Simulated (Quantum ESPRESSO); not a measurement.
# Bands by layer and vacuum level of the (001) face of hcp Be (8-atom slab), part 4 of 5

How far below the vacuum do the levels of the (001) face of hcp Be (8-atom slab) lie, and where along the normal do they sit?

Quantum ESPRESSO 7.5; DFT, PBEsol, plane waves, ultrasoft GBRV pseudopotentials, scalar-relativistic.

So far: The starting structure; Relaxation; Self-consistent run; Planar potential and vacuum level; Bands by layer.

## (5) Bands by layer (continued)

States with weight above 0.08 nearest the zero at K of the zone, within the window kept, -7.9 to 2.5 eV (levels that the program groups as degenerate share a row):

```csv
E (eV),"weight, total","weight, top","weight, middle"
-2.00,1.00,0.06,0.74
-1.34,1.00,0.23,0.32
-0.90,2.00,0.01,1.96
-0.76,2.00,0.09,1.11
-0.50,1.00,0.33,0.28
-0.46,2.00,0.87,0.01
0.56,1.00,0.29,0.38
0.86,2.00,1.00,0.00
1.84,1.00,0.25,0.31
```

States with weight above 0.08 nearest the zero at Γ of the zone, within the window kept, -7.9 to 2.5 eV (levels that the program groups as degenerate share a row):

```csv
E (eV),"weight, total","weight, top","weight, middle"
-7.61,1.00,0.26,0.33
-6.34,1.00,0.26,0.27
-5.03,1.00,0.17,0.58
-2.59,1.00,0.44,0.05
-2.39,1.00,0.43,0.07
2.40,1.00,0.18,0.58
```

States with weight above 0.08 nearest the zero at M of the zone, within the window kept, -7.9 to 2.5 eV (levels that the program groups as degenerate share a row):

```csv
E (eV),"weight, total","weight, top","weight, middle"
-4.56,1.00,0.05,0.79
-4.08,1.00,0.17,0.42
-3.57,1.00,0.26,0.36
-3.11,1.00,0.20,0.56
-2.84,1.00,0.12,0.59
-2.82,1.00,0.18,0.41
-1.80,2.00,0.97,0.01
2.07,1.00,0.10,0.70
2.09,1.00,0.10,0.63
```

## (6) Before relaxation: self-consistent run

The unrelaxed cell shows how much of the result comes from relaxation.

The input, scf.in:

```
&control
  calculation = 'scf'
  prefix = 'pes'
  outdir = './tmp'
  pseudo_dir = './pp'
  tprnfor = .true.
/
&system
  ibrav = 0
  nat = 8
  ntyp = 1
  ecutwfc = 40.0
  ecutrho = 200.0
  occupations = 'smearing'
  nbnd = 24
  smearing = 'fd'
  degauss = 0.00367
/
&electrons
  conv_thr = 4.8e-08
  mixing_beta = 0.3
  electron_maxstep = 120
  mixing_mode = 'local-TF'
/
ATOMIC_SPECIES
Be 9.0122 be_pbesol_v1.4.uspp.F.UPF
CELL_PARAMETERS angstrom
 2.285300000 0.000000000 0.000000000
 -1.142650000 1.979127855 0.000000000
 0.000000000 0.000000000 26.544700000
ATOMIC_POSITIONS crystal
Be 0.333333333 0.666666667 0.736293874
Be 0.666666667 0.333333333 0.668781339
Be 0.333333333 0.666666667 0.601268803
Be 0.666666667 0.333333333 0.533756268
Be 0.333333333 0.666666667 0.466243732
Be 0.666666667 0.333333333 0.398731197
Be 0.333333333 0.666666667 0.331218661
Be 0.666666667 0.333333333 0.263706126
K_POINTS automatic
18 18 1 0 0 0
```

Launch:

```console
OMP_NUM_THREADS=1 mpirun -n 4 pw.x -nk 4 -in scf.in > scf.out
```

What it wrote:

```text
[banner, memory and clock lines left out]
Program PWSCF v.7.5 starts

          URL

     Message from routine setup:
     using ibrav=0 with symmetry is DISCOURAGED, use correct ibrav instead

     G-vector sticks info

     bravais-lattice index     =            0
     lattice parameter (alat)  =       4.3186  a.u.
     unit-cell volume          =     810.1986 (a.u.)^3
     number of atoms/cell      =            8
     number of atomic types    =            1
     number of electrons       =        32.00
     number of Kohn-Sham states=           24
     kinetic-energy cutoff     =      40.0000  Ry
     charge density cutoff     =     200.0000  Ry
     scf convergence threshold =      4.8E-08
     mixing beta               =       0.3000
     number of iterations used =            8  local-TF  mixing
     Exchange-correlation= SLA  PW   PSX  PSC
                           (   1   4  10   8   0   0   0)

     celldm(1)=   4.318591  celldm(2)=   0.000000  celldm(3)=   0.000000
     celldm(4)=   0.000000  celldm(5)=   0.000000  celldm(6)=   0.000000

     crystal axes: (cart. coord. in units of alat)
               a(1) = (   1.000000   0.000000   0.000000 )
               a(2) = (  -0.500000   0.866025   0.000000 )
               a(3) = (   0.000000   0.000000  11.615412 )

     reciprocal axes: (cart. coord. in units 2 pi/alat)
               b(1) = (  1.000000  0.577350 -0.000000 )
               b(2) = (  0.000000  1.154701  0.000000 )
               b(3) = (  0.000000 -0.000000  0.086093 )

     PseudoPot. # 1 for Be read from file:
     ./pp/be_pbesol_v1.4.uspp.F.UPF
     Pseudo is Ultrasoft, Zval =  4.0
     Generated by new atomic code, or converted to UPF format
     Using radial grid of  769 points,  6 beta functions with:
                l(1) =   0
                l(2) =   0
                l(3) =   0
                l(4) =   1
                l(5) =   1
                l(6) =   2
     Q(r) pseudized with 10 coefficients,  rinner =    1.000   1.000   1.000
                                                       1.000   1.000

     atomic species   valence    mass     pseudopotential
     Be                4.00     9.01220     Be( 1.00)

     12 Sym. Ops., with inversion, found

   Cartesian axes

     site n.     atom                  positions (alat units)
         1        Be     tau(   1) = (  -0.0000000   0.5773503   8.5523564  )
         2        Be     tau(   2) = (   0.5000000   0.2886751   7.7681705  )
         3        Be     tau(   3) = (  -0.0000000   0.5773503   6.9839846  )
         4        Be     tau(   4) = (   0.5000000   0.2886751   6.1997987  )
         5        Be     tau(   5) = (  -0.0000000   0.5773503   5.4156128  )
         6        Be     tau(   6) = (   0.5000000   0.2886751   4.6314269  )
         7        Be     tau(   7) = (  -0.0000000   0.5773503   3.8472411  )
         8        Be     tau(   8) = (   0.5000000   0.2886751   3.0630552  )

     number of k points=    37  Fermi-Dirac smearing, width (Ry)=  0.0037
                       cart. coord. in units 2pi/alat
        k(    1) = (   0.0000000   0.0000000   0.0000000), wk =   0.0061728
        k(    2) = (   0.0000000   0.0641500   0.0000000), wk =   0.0370370
        k(    3) = (   0.0000000   0.1283001   0.0000000), wk =   0.0370370
        k(    4) = (   0.0000000   0.1924501   0.0000000), wk =   0.0370370
        k(    5) = (   0.0000000   0.2566001   0.0000000), wk =   0.0370370
        k(    6) = (   0.0000000   0.3207501   0.0000000), wk =   0.0370370
        k(    7) = (   0.0000000   0.3849002   0.0000000), wk =   0.0370370
        k(    8) = (   0.0000000   0.4490502   0.0000000), wk =   0.0370370
        k(    9) = (   0.0000000   0.5132002   0.0000000), wk =   0.0370370
        k(   10) = (   0.0000000  -0.5773503   0.0000000), wk =   0.0185185
        k(   11) = (   0.0555556   0.0962250   0.0000000), wk =   0.0370370
        k(   12) = (   0.0555556   0.1603751   0.0000000), wk =   0.0740741
        k(   13) = (   0.0555556   0.2245251   0.0000000), wk =   0.0740741
        k(   14) = (   0.0555556   0.2886751   0.0000000), wk =   0.0740741
        k(   15) = (   0.0555556   0.3528252   0.0000000), wk =   0.0740741
        k(   16) = (   0.0555556   0.4169752   0.0000000), wk =   0.0740741
[...]
k(   30) = (   0.1666667   0.5452753   0.0000000), wk =   0.0740741
        k(   31) = (   0.2222222   0.3849002   0.0000000), wk =   0.0370370
        k(   32) = (   0.2222222   0.4490502   0.0000000), wk =   0.0740741
        k(   33) = (   0.2222222   0.5132002   0.0000000), wk =   0.0740741
        k(   34) = (   0.2222222   0.5773503   0.0000000), wk =   0.0370370
        k(   35) = (   0.2777778   0.4811252   0.0000000), wk =   0.0370370
        k(   36) = (   0.2777778   0.5452753   0.0000000), wk =   0.0740741
        k(   37) = (   0.3333333   0.5773503   0.0000000), wk =   0.0123457

     Dense  grid:    38745 G-vectors     FFT dimensions: (  20,  20, 225)

     Smooth grid:    27639 G-vectors     FFT dimensions: (  18,  18, 216)

     Initial potential from superposition of free atoms

     starting charge      31.9987, renormalised to      32.0000

     negative rho (up, down):  5.149E-05 0.000E+00
     Starting wfcs are   40 randomized atomic wfcs

     per-process dynamical memory:    46.7 Mb

     Self-consistent Calculation

     iteration #  1     ecut=    40.00 Ry     beta= 0.30
     Davidson diagonalization with overlap
     ethr =  1.00E-02,  avg # of iterations =  3.1

     negative rho (up, down):  1.361E-07 0.000E+00

     total energy              =    -224.74388604 Ry
     estimated scf accuracy    <       0.32173603 Ry

     iteration #  2     ecut=    40.00 Ry     beta= 0.30
     Davidson diagonalization with overlap
     ethr =  1.01E-03,  avg # of iterations =  1.1

     negative rho (up, down):  1.958E-07 0.000E+00

     total energy              =    -224.69833731 Ry
     estimated scf accuracy    <       0.22427578 Ry

     iteration #  3     ecut=    40.00 Ry     beta= 0.30
     Davidson diagonalization with overlap
     ethr =  7.01E-04,  avg # of iterations =  3.2

     total energy              =    -224.71605980 Ry
     estimated scf accuracy    <       0.02121429 Ry

     iteration #  4     ecut=    40.00 Ry     beta= 0.30
     Davidson diagonalization with overlap
     ethr =  6.63E-05,  avg # of iterations =  4.6

     negative rho (up, down):  1.336E-06 0.000E+00

     total energy              =    -224.71164624 Ry
     estimated scf accuracy    <       0.01861414 Ry

     iteration #  5     ecut=    40.00 Ry     beta= 0.30
     Davidson diagonalization with overlap
     ethr =  5.82E-05,  avg # of iterations =  2.9

     negative rho (up, down):  1.142E-06 0.000E+00

     total energy              =    -224.71177674 Ry
     estimated scf accuracy    <       0.00685600 Ry

     iteration #  6     ecut=    40.00 Ry     beta= 0.30
     Davidson diagonalization with overlap
     ethr =  2.14E-05,  avg # of iterations =  2.8

     negative rho (up, down):  6.021E-03 0.000E+00

     total energy              =    -224.71063703 Ry
     estimated scf accuracy    <       0.00485050 Ry

     iteration #  7     ecut=    40.00 Ry     beta= 0.30
     Davidson diagonalization with overlap
     ethr =  1.52E-05,  avg # of iterations =  4.4

     negative rho (up, down):  5.667E-03 0.000E+00

     total energy              =    -224.71078389 Ry
     estimated scf accuracy    <       0.00140164 Ry

     iteration #  8     ecut=    40.00 Ry     beta= 0.30
     Davidson diagonalization with overlap
     ethr =  4.38E-06,  avg # of iterations =  2.9

     negative rho (up, down):  7.074E-03 0.000E+00

     total energy              =    -224.71071445 Ry
     estimated scf accuracy    <       0.00102240 Ry

     iteration #  9     ecut=    40.00 Ry     beta= 0.30
     Davidson diagonalization with overlap
     ethr =  3.19E-06,  avg # of iterations =  4.6

     negative rho (up, down):  2.887E-03 0.000E+00

     total energy              =    -224.71081264 Ry
     estimated scf accuracy    <       0.00006594 Ry

     iteration # 10     ecut=    40.00 Ry     beta= 0.30
     Davidson diagonalization with overlap
     ethr =  2.06E-07,  avg # of iterations =  4.2

     negative rho (up, down):  6.483E-04 0.000E+00

     total energy              =    -224.71081721 Ry
     estimated scf accuracy    <       0.00004986 Ry

     iteration # 11     ecut=    40.00 Ry     beta= 0.30
     Davidson diagonalization with overlap
     ethr =  1.56E-07,  avg # of iterations =  4.1

     negative rho (up, down):  4.004E-04 0.000E+00

     total energy              =    -224.71082425 Ry
     estimated scf accuracy    <       0.00000133 Ry

     iteration # 12     ecut=    40.00 Ry     beta= 0.30
     Davidson diagonalization with overlap
     ethr =  4.16E-09,  avg # of iterations =  2.4

     negative rho (up, down):  6.782E-05 0.000E+00

     total energy              =    -224.71082795 Ry
     estimated scf accuracy    <       0.00000024 Ry

     iteration # 13     ecut=    40.00 Ry     beta= 0.30
     Davidson diagonalization with overlap
     ethr =  7.42E-10,  avg # of iterations =  3.5

     negative rho (up, down):  5.307E-05 0.000E+00

     End of self-consistent calculation

          k = 0.0000 0.0000 0.0000 (  3527 PWs)   bands (ev):

   -96.9599 -96.9465 -96.8108 -96.8107 -96.5110 -96.5110 -96.4440 -96.4439
    -8.9129  -8.3558  -7.6764  -6.8171  -5.7395  -4.4683  -3.1531  -0.7027
    -0.5076   4.2650   5.9367   6.8416   7.0852   8.4376   8.7863  10.7773

          k = 0.0000 0.0642 0.0000 (  3545 PWs)   bands (ev):

   -96.9595 -96.9463 -96.8105 -96.8104 -96.5107 -96.5107 -96.4437 -96.4437
    -8.8256  -8.2682  -7.5883  -6.7281  -5.6490  -4.3750  -3.0525  -0.6054
    -0.4026   4.3063   6.0065   6.9425   7.1875   8.5375   8.8690  10.8624

          k = 0.0000 0.1283 0.0000 (  3529 PWs)   bands (ev):

   -96.9580 -96.9454 -96.8094 -96.8093 -96.5095 -96.5094 -96.4426 -96.4426
    -8.5633  -8.0053  -7.3241  -6.4617  -5.3785  -4.0963  -2.7525  -0.3163
    -0.0884   4.4254   6.2038   7.2399   7.4976   8.8363   9.1101  11.1137

          k = 0.0000 0.1925 0.0000 (  3489 PWs)   bands (ev):

   -96.9556 -96.9440 -96.8075 -96.8075 -96.5076 -96.5075 -96.4409 -96.4409
    -8.1259  -7.5671  -6.8845  -6.0191  -4.9305  -3.6366  -2.2591   0.1542
     0.4323   4.6028   6.4861   7.7092   8.0199   9.3229   9.4777  11.4938

          k = 0.0000 0.2566 0.0000 (  3461 PWs)   bands (ev):

   -96.9528 -96.9424 -96.8054 -96.8053 -96.5054 -96.5053 -96.4389 -96.4388
    -7.5137  -6.9546  -6.2712  -5.4038  -4.3109  -3.0053  -1.5864   0.7786
     1.1525   4.7769   6.7356   8.2341   8.7366   9.8245   9.9256  11.1302

          k = 0.0000 0.3208 0.0000 (  3470 PWs)   bands (ev):

   -96.9499 -96.9408 -96.8032 -96.8032 -96.5031 -96.5031 -96.4369 -96.4369
[...]
k = 0.0000 0.3849 0.0000 (  3458 PWs)   bands (ev):

[...]
k = 0.0000 0.4491 0.0000 (  3442 PWs)   bands (ev):

[...]
k = 0.0000 0.5132 0.0000 (  3432 PWs)   bands (ev):

[...]
k = 0.0000-0.5774 0.0000 (  3424 PWs)   bands (ev):

[...]
k = 0.0556 0.0962 0.0000 (  3541 PWs)   bands (ev):

[...]
k = 0.0556 0.1604 0.0000 (  3509 PWs)   bands (ev):

[...]
k = 0.0556 0.2245 0.0000 (  3472 PWs)   bands (ev):

[...]
k = 0.0556 0.2887 0.0000 (  3467 PWs)   bands (ev):

[...]
k = 0.0556 0.3528 0.0000 (  3452 PWs)   bands (ev):

[...]
k = 0.0556 0.4170 0.0000 (  3434 PWs)   bands (ev):

[...]
k = 0.0556 0.4811 0.0000 (  3429 PWs)   bands (ev):

[...]
k = 0.1667 0.5453 0.0000 (  3454 PWs)   bands (ev):

[...]
k = 0.2222 0.3849 0.0000 (  3482 PWs)   bands (ev):

[...]
k = 0.2222 0.4491 0.0000 (  3460 PWs)   bands (ev):

[...]
k = 0.2222 0.5132 0.0000 (  3446 PWs)   bands (ev):

[...]
k = 0.2222 0.5774 0.0000 (  3446 PWs)   bands (ev):

[...]
k = 0.2778 0.4811 0.0000 (  3458 PWs)   bands (ev):

[...]
-2.3473  -1.8207  -1.2007  -0.4549   0.4146   1.3305   2.2660   2.5366
     2.7288   3.2081   3.7836   4.4827   5.2624   6.0155   6.2420   7.2668

          k = 0.2778 0.5453 0.0000 (  3444 PWs)   bands (ev):

   -96.9393 -96.9377 -96.7966 -96.7965 -96.4962 -96.4961 -96.4306 -96.4306
    -1.0549  -0.5353   0.0194   0.5444   0.9192   0.9221   1.7874   1.8227
     2.3475   2.6236   3.0756   3.5538   4.2614   5.3670   6.6998   7.7930

          k = 0.3333 0.5774 0.0000 (  3432 PWs)   bands (ev):

   -96.9383 -96.9383 -96.7963 -96.7963 -96.4959 -96.4959 -96.4304 -96.4304
    -0.1295   0.5307   0.9712   0.9712   1.1213   1.1213   1.3548   1.4120
     1.4120   2.4045   2.7042   2.7042   3.7075   5.2336   6.8958   8.2605

     the Fermi energy is     1.8726 ev

!    total energy              =    -224.71082820 Ry
     estimated scf accuracy    <       0.00000001 Ry
     smearing contrib. (-TS)   =      -0.00099420 Ry
     internal energy E=F+TS    =    -224.70983400 Ry

     The total energy is F=E-TS. E is the sum of the following terms:
     one-electron contribution =   -1545.24511432 Ry
     hartree contribution      =     740.03931276 Ry
     xc contribution           =     -39.53290326 Ry
     ewald contribution        =     620.02887083 Ry

     convergence has been achieved in  13 iterations

     Forces acting on atoms (cartesian axes, Ry/au):

     atom    1 type  1   force =     0.00000000    0.00000000    0.00266548
     atom    2 type  1   force =     0.00000000    0.00000000   -0.00334777
     atom    3 type  1   force =     0.00000000    0.00000000    0.00072998
     atom    4 type  1   force =     0.00000000    0.00000000   -0.00000547
     atom    5 type  1   force =     0.00000000    0.00000000    0.00000547
     atom    6 type  1   force =     0.00000000    0.00000000   -0.00072998
     atom    7 type  1   force =     0.00000000    0.00000000    0.00334777
     atom    8 type  1   force =     0.00000000    0.00000000   -0.00266548

     Total force =     0.006139     Total SCF correction =     0.000293

     XML data file, charge density, pseudopotentials, collected wavefunctions

                                        0.00s GPU  (     628 calls)
```

Wall time 71 s (4 MPI ranks of Intel Xeon at 2.50GHz (Skylake/Cascade Lake), shared host); 4.3 min of CPU time.

Numbers from this step:

| Property | Result |
| --- | --- |
| free energy | -3057.3466 eV |
| Fermi energy | 1.873 eV |

## (7) Before relaxation: planar potential

pp.x writes the bare plus Hartree potential and average.x takes its planar mean, whose flat part in the vacuum is the vacuum level.

The input, pp.in:

```
&inputpp
  prefix = 'pes'
  outdir = './tmp'
  filplot = 'v.dat'
  plot_num = 11
/
```

The input, average.in:

```
1
v.dat
1.0
400
3
3.779
```

Launch:

```console
OMP_NUM_THREADS=1 pp.x -in pp.in > pp.out
OMP_NUM_THREADS=1 average.x < average.in > average.out
```

What it wrote:

```text
[banner, memory and clock lines left out]
Program POST-PROC v.7.5 starts

          URL

     ./tmp/pes.save/

     IMPORTANT: XC functional enforced from input :
     Exchange-correlation= PBESOL
                           (   1   4  10   8   0   0   0)
     Any further DFT definition will be discarded
     Please, verify this is what you really want

     G-vector sticks info

     negative rho (up, down):  5.307E-05 0.000E+00

     Calling punch_plot, plot_num =  11
     Writing data to file  v.dat
     Message from routine chdens:
     namelist plot not found or invalid, exiting
```

Wall time 4.4 s (1 MPI rank).

Numbers from this step:

```
work function, upper face : 5.434 eV
work function, lower face : 5.434 eV
```

The planar mean, electrostatic potential oscillates, so the rows of the table below give means over windows of 1.79 Å about each position, cut where the curve ends. Its maxima inside the range that stand out by 2 % of the span (Å: eV): 7.9: -1.07, 9.7: -1.38, 11.5: -1.59, 13.3: -1.65, 15.1: -1.59, 16.9: -1.38, 18.6: -1.07. Its minima: 7.0: -7.58, 8.8: -7.99, 10.6: -8.34, 12.4: -8.48, 14.1: -8.48, 15.9: -8.34, 17.7: -7.99, 19.5: -7.58.

From the Fermi level. The planar mean, electrostatic potential by z; means over each step:

```
z (Å)  planar mean, electrostatic potential (eV)
 0.90                                       5.43
 2.69                                       5.43
 4.47                                       5.31
 6.27                                      -1.28
 8.05                                      -4.95
 9.84                                      -5.29
11.63                                      -5.51
13.43                                      -5.56
15.21                                      -5.48
17.00                                      -5.23
18.79                                      -4.88
20.59                                      0.865
22.38                                       5.38
24.16                                       5.43
25.96                                       5.43
```

(Part 4 of 5 ends here.)

[Logs are printed without paths, hosts, clocks, repeated set-up lines and the standing remarks that a program may print on its own settings, such as how far it seeks lower states.]

[Hosts, paths, dates, database ids (printed as entryN), source tags and the programs' standing remarks are cut or masked in the printed files.]

[Maps of the electrostatic potential energy from the unnamed code leave out the sawtooth potential of an applied field or a dipole correction, so their vacuum need not be flat; work functions include it.]
